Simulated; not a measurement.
# BeSe (F-43m): thermal expansion under pressure, part 2 of 2

Wanted: expansion, heat capacity and stiffness of BeSe along isobars.

DFT RPBE, scalar-relativistic, plane waves, PAW.

So far, principal linear expansion coefficients at 298 K (× 1e-6/K): step 8 (the quasi-harmonic study, pressure 5 GPa) 6.10.

The database entry behind the starting cell differs from later determinations by our own check (about 1.3 % short), so it need not match the best structure at ambient conditions.

### 10. Relaxation under pressure, pressure 20 GPa

This step: DFT RPBE, scalar-relativistic, plane waves, PAW.

The input, input.yaml:

```yaml
crystal:
  lattice:
    - [0.0, 2.6118945372, 2.6118945372]
    - [2.6118945372, 0.0, 2.6118945372]
    - [2.6118945372, 2.6118945372, 0.0]
  atoms:
    - { symbol: Be, position: [0.0, 0.0, 0.0] }
    - { symbol: Se, position: [0.25, 0.25, 0.25] }
kpoints:
  mp_grid: { grid: [8, 8, 8] }
hamiltonian:
  xc: rpbe
scf:
  occupations: { method: fixed }
output:
  forces: true
  stress: true
  eigenvalues: true
relax:
  adjacent_minimum: "off"
  f_tol: 0.001
  max_steps: 60
  cell: { stress_tol: 0.05, p_target: 20.0 }
```

On the command line:

```console
dft run input.yaml --threads 4 --pin off --max-ram 8192MiB --backend cpu --events-out ev --progress --plain --runs-dir out
```

It took 2.5 s on 4 threads of Intel Xeon Platinum 8488C (Sapphire Rapids), shared host; peak memory 0.39 GiB; 8.1 s of CPU time.

Relaxation path:

| step | energy less that of the first step (eV) | largest force component (eV/Å) | pressure (GPa) | volume (Å³) |
| --- | --- | --- | --- | --- |
| 1 | 0.0000 | 0.0000 | 0.00 | 35.64 |
| 2 | 0.1938 | 0.0000 | 14.17 | 30.67 |
| 3 | 0.3773 | 0.0000 | 21.62 | 29.02 |
| 4 | 0.3327 | 0.0000 | 19.91 | 29.36 |
| 5 | 0.3349 | 0.0000 | 20.00 | 29.34 |
| 6* | 0.3352 | 0.0000 | 19.99 | 29.34 |

Relaxation steps marked * repeat the geometry before them on a plane-wave basis chosen anew for their cell, so energy and pressure can jump there.

The run keeps the 24 symmetry operations that it works with, so distortions that break them were not tested.

| conventional cell, symmetrised | before | after | change |
| --- | --- | --- | --- |
| a (Å) | 5.224 | 4.896 | -6.3 % |
| b (Å) | 5.224 | 4.896 | -6.3 % |
| c (Å) | 5.224 | 4.896 | -6.3 % |
| volume (Å³/atom) | 17.82 | 14.67 | -17.7 % |

Final coordinates:

```xyz
2
Lattice="0.0000 2.4481 2.4481 2.4481 0.0000 2.4481 2.4481 2.4481 0.0000" Properties=species:S:1:pos:R:3 pbc="T T T"
Be    0.0000    0.0000    0.0000
Se    1.2240    1.2240    1.2240
```

This step gave:

```yaml
pressure: 19.99 GPa
gap_on_the_k_mesh: 2.353 eV
volume_per_atom: 14.67 Å³
```

The cell shrank by 17.7 % in volume.

### 11. Phonons on strained cells, pressure 20 GPa

The study relaxes the crystal at several strains, solves the phonons on some of them and minimises the free energy at each temperature (static energy, vibrations, the electrons in a metal, and PV under a set pressure); the q-mesh sets how far the force constants reach.

The input, input.yaml:

```yaml
crystal:
  lattice:
    - [0.0, 2.4480979136, 2.4480979136]
    - [2.4480979136, 0.0, 2.4480979136]
    - [2.4480979136, 2.4480979136, 0.0]
  atoms:
    - { symbol: Be, position: [0.0, 0.0, 0.0] }
    - { symbol: Se, position: [0.25, 0.25, 0.25] }
kpoints:
  mp_grid: { grid: [8, 8, 8] }
hamiltonian:
  xc: rpbe
scf:
  occupations: { method: fixed }
output:
  eigenvalues: true
phonons:
  method: dfpt
  qmesh: [4, 4, 4]
  temperatures: { t_max: 800.0, t_step: 50 }
  thermal_expansion: { pressure: 20.0 }
```

It took 3.7 min on 4 threads; peak memory 0.93 GiB.

Numbers from this step:

| Quantity | Value |
| --- | --- |
| volume expansion coefficient at 298 K | 8.785 1e-6/K |
| C_P at 298 K | 18.08 J/mol-atom/K |
| entropy at 298 K | 19.49 J/mol-atom/K |
| isothermal bulk modulus at 298 K | 138.6 GPa |
| Grüneisen parameter at 298 K | 0.6004 |
| volume at 298 K | 14.78 Å³/atom |
| principal linear expansion coefficients at 298 K | 2.928, 2.928, 2.928 1e-6/K |

Strained cells of the study; zero-point energy where phonons were solved; the pressures are stresses at a fixed cutoff and can carry an offset from the finite basis. Expansion cells, by row:

| cell | \|a\| (Å) | \|b\| (Å) | \|c\| (Å) | V (Å³/atom) | E - E_lowest (meV/atom) | pressure, compression positive (GPa) | gap (eV) | zero-point energy (meV/atom) |
| --- | --- | --- | --- | --- | --- | --- | --- | --- |
| 1 | 3.462 | 3.462 | 3.462 | 14.67 | 52.24 | 19.98 | 2.353 | - |
| 2 | 3.49 | 3.49 | 3.49 | 15.03 | 11.61 | 16.74 | 2.423 | - |
| 3 | 3.435 | 3.435 | 3.435 | 14.33 | 99.21 | 23.5 | 2.281 | - |
| 4 | 3.462 | 3.462 | 3.462 | 14.67 | 52.11 | 19.98 | 2.353 | 72.9 |
| 5 | 3.48 | 3.48 | 3.48 | 14.89 | 25.96 | 17.91 | 2.397 | 71.7 |
| 6 | 3.47 | 3.47 | 3.47 | 14.78 | 39.6 | 19 | 2.374 | 72.34 |
| 7 | 3.486 | 3.486 | 3.486 | 14.98 | 16.19 | 17.12 | 2.414 | 71.22 |
| 8 | 3.428 | 3.428 | 3.428 | 14.24 | 111.9 | 24.42 | 2.262 | - |
| 9 | 3.445 | 3.445 | 3.445 | 14.46 | 80.74 | 22.14 | 2.308 | - |
| 10 | 3.499 | 3.499 | 3.499 | 15.14 | 0 | 15.76 | 2.444 | - |

Quasi-harmonic; a, b, c are the run's own cell vectors. Expansion, by row:

| T (K) | a (Å) | b (Å) | c (Å) | alpha (deg) | beta (deg) | gamma (deg) | cell volume (Å³/cell) | alpha_a (1e-6/K) | alpha_b (1e-6/K) | alpha_c (1e-6/K) | alpha_V (1e-6/K) | C_P (J/mol-atom/K) | C_V (J/mol-atom/K) | S (J/mol-atom/K) | B_T (GPa) | B_S (GPa) | Grueneisen | extrapolation | fit error (1e-6/K) |
| --- | --- | --- | --- | --- | --- | --- | --- | --- | --- | --- | --- | --- | --- | --- | --- | --- | --- | --- | --- |
| 0 | 3.469 | 3.469 | 3.469 | 60 | 60 | 60 | 29.53 | 0 | 0 | 0 | 0 | 0 | 0 | 0 | 139.8 | 139.8 | - | 0 | 0 |
| 50 | 3.469 | 3.469 | 3.469 | 60 | 60 | 60 | 29.53 | -0.04 | -0.04 | -0.04 | -0.11 | 3.477 | 3.477 | 1.383 | 139.8 | 139.8 | -0.04 | 0 | 0 |
| 100 | 3.469 | 3.469 | 3.469 | 60 | 60 | 60 | 29.53 | 0.32 | 0.32 | 0.32 | 0.95 | 8.311 | 8.311 | 5.452 | 139.7 | 139.7 | 0.142 | 0 | 0 |
| 150 | 3.469 | 3.469 | 3.469 | 60 | 60 | 60 | 29.53 | 0.92 | 0.92 | 0.92 | 2.75 | 11.37 | 11.37 | 9.42 | 139.5 | 139.5 | 0.3 | 0 | 0 |
| 200 | 3.47 | 3.47 | 3.47 | 60 | 60 | 60 | 29.53 | 1.66 | 1.66 | 1.66 | 4.99 | 14.06 | 14.05 | 13.07 | 139.3 | 139.3 | 0.44 | 0 | 0 |
| 250 | 3.47 | 3.47 | 3.47 | 60 | 60 | 60 | 29.54 | 2.37 | 2.37 | 2.37 | 7.11 | 16.34 | 16.33 | 16.46 | 139 | 139.1 | 0.538 | 0 | 0.01 |
| 298.1 | 3.47 | 3.47 | 3.47 | 60 | 60 | 60 | 29.55 | 2.93 | 2.93 | 2.93 | 8.79 | 18.08 | 18.05 | 19.49 | 138.6 | 138.9 | 0.6 | 0 | 0.01 |
| 300 | 3.47 | 3.47 | 3.47 | 60 | 60 | 60 | 29.55 | 2.95 | 2.95 | 2.95 | 8.84 | 18.14 | 18.11 | 19.6 | 138.6 | 138.8 | 0.602 | 0 | 0.01 |
| 350 | 3.471 | 3.471 | 3.471 | 60 | 60 | 60 | 29.57 | 3.4 | 3.4 | 3.4 | 10.2 | 19.51 | 19.47 | 22.51 | 138.2 | 138.6 | 0.645 | 0 | 0.01 |
| 400 | 3.472 | 3.472 | 3.472 | 60 | 60 | 60 | 29.59 | 3.75 | 3.75 | 3.75 | 11.25 | 20.56 | 20.5 | 25.18 | 137.9 | 138.3 | 0.674 | 0 | 0.01 |
| 450 | 3.472 | 3.472 | 3.472 | 60 | 60 | 60 | 29.6 | 4.02 | 4.02 | 4.02 | 12.07 | 21.36 | 21.28 | 27.66 | 137.5 | 138 | 0.695 | 0 | 0.01 |
| 500 | 3.473 | 3.473 | 3.473 | 60 | 60 | 60 | 29.62 | 4.24 | 4.24 | 4.24 | 12.72 | 21.98 | 21.89 | 29.94 | 137.1 | 137.7 | 0.711 | 0 | 0.01 |
| 550 | 3.474 | 3.474 | 3.474 | 60 | 60 | 60 | 29.64 | 4.41 | 4.41 | 4.41 | 13.24 | 22.48 | 22.36 | 32.06 | 136.7 | 137.4 | 0.722 | 0 | 0.01 |
| 600 | 3.475 | 3.475 | 3.475 | 60 | 60 | 60 | 29.66 | 4.56 | 4.56 | 4.56 | 13.67 | 22.87 | 22.74 | 34.03 | 136.3 | 137.1 | 0.732 | 0 | 0.01 |
| 650 | 3.475 | 3.475 | 3.475 | 60 | 60 | 60 | 29.68 | 4.67 | 4.67 | 4.67 | 14.02 | 23.19 | 23.04 | 35.88 | 135.9 | 136.8 | 0.739 | 0 | 0.01 |
| 700 | 3.476 | 3.476 | 3.476 | 60 | 60 | 60 | 29.7 | 4.77 | 4.77 | 4.77 | 14.32 | 23.46 | 23.28 | 37.6 | 135.4 | 136.5 | 0.745 | 0 | 0.01 |
| 750 | 3.477 | 3.477 | 3.477 | 60 | 60 | 60 | 29.72 | 4.86 | 4.86 | 4.86 | 14.58 | 23.68 | 23.49 | 39.23 | 135 | 136.2 | 0.75 | 0 | 0.01 |
| 800 | 3.478 | 3.478 | 3.478 | 60 | 60 | 60 | 29.74 | 4.93 | 4.93 | 4.93 | 14.8 | 23.87 | 23.66 | 40.77 | 134.6 | 135.8 | 0.755 | 0 | 0.01 |

Expansion coefficient against temperature; values in 1e-6/K:

| temperature (K) | volume | principal 1 |
| --- | --- | --- |
| 0 | 0 | 0 |
| 50 | -0.11 | -0.04 |
| 100 | 0.95 | 0.32 |
| 150 | 2.75 | 0.92 |
| 200 | 4.99 | 1.66 |
| 250 | 7.11 | 2.37 |
| 298 | 8.79 | 2.93 |
| 300 | 8.84 | 2.95 |
| 350 | 10.2 | 3.4 |
| 400 | 11.2 | 3.75 |
| 450 | 12.1 | 4.02 |
| 500 | 12.7 | 4.24 |
| 550 | 13.2 | 4.41 |
| 600 | 13.7 | 4.56 |
| 650 | 14.0 | 4.67 |
| 700 | 14.3 | 4.77 |
| 750 | 14.6 | 4.86 |
| 800 | 14.8 | 4.93 |

Changing the pressure (5 → 20 GPa) takes the volume expansion at 298 K from 18.3 to 8.79 × 10⁻⁶/K and B_T from 86.5 to 139 GPa.

### 12. Summary of results

* settings of these figures: RPBE, 487.2 eV, k 8×8×8, q 4×4×4, 5 GPa
* volume expansion coefficient at 298 K: 18.29 1e-6/K
* C_P at 298 K: 19.63 J/mol-atom/K
* entropy at 298 K: 21.31 J/mol-atom/K
* isothermal bulk modulus at 298 K: 86.51 GPa
* Grüneisen parameter at 298 K: 0.8250
* volume at 298 K: 16.91 Å³/atom
* principal linear expansion coefficients at 298 K: 6.098, 6.098, 6.098 1e-6/K

In words: Near room temperature and at 5 GPa BeSe expands by 18.3 × 10⁻⁶/K in volume by RPBE, with C_P = 19.6 J/(mol K) per mole of atoms and B_T = 86.5 GPa. C_P at room temperature is 79 % of the classical 3R an atom, so the stiffest modes are still partly frozen out. Going from 5 to 20 GPa changes the volume expansion at 298 K from 18.3 to 8.79 × 10⁻⁶/K; since α = γC_V/(B V), it follows the bulk modulus (86.5 → 139 GPa) and the Grüneisen parameter (0.83 → 0.60). The interpolation has no quadrupole term, so branches near the zone centre are less sure, since this crystal has sites that are not centres of inversion. The PAW files were made for PBE and are used here under another functional, for which the program regenerates the frozen cores.

[Logs are printed without paths, hosts, clocks, repeated set-up lines and the standing remarks that a program may print on its own settings, such as how far it seeks lower states.]

[Hosts, paths, dates, database ids (printed as entryN), source tags and the programs' standing remarks are cut or masked in the printed files.]

[A step with changed settings may run another functional than the one named; its input shows which.]
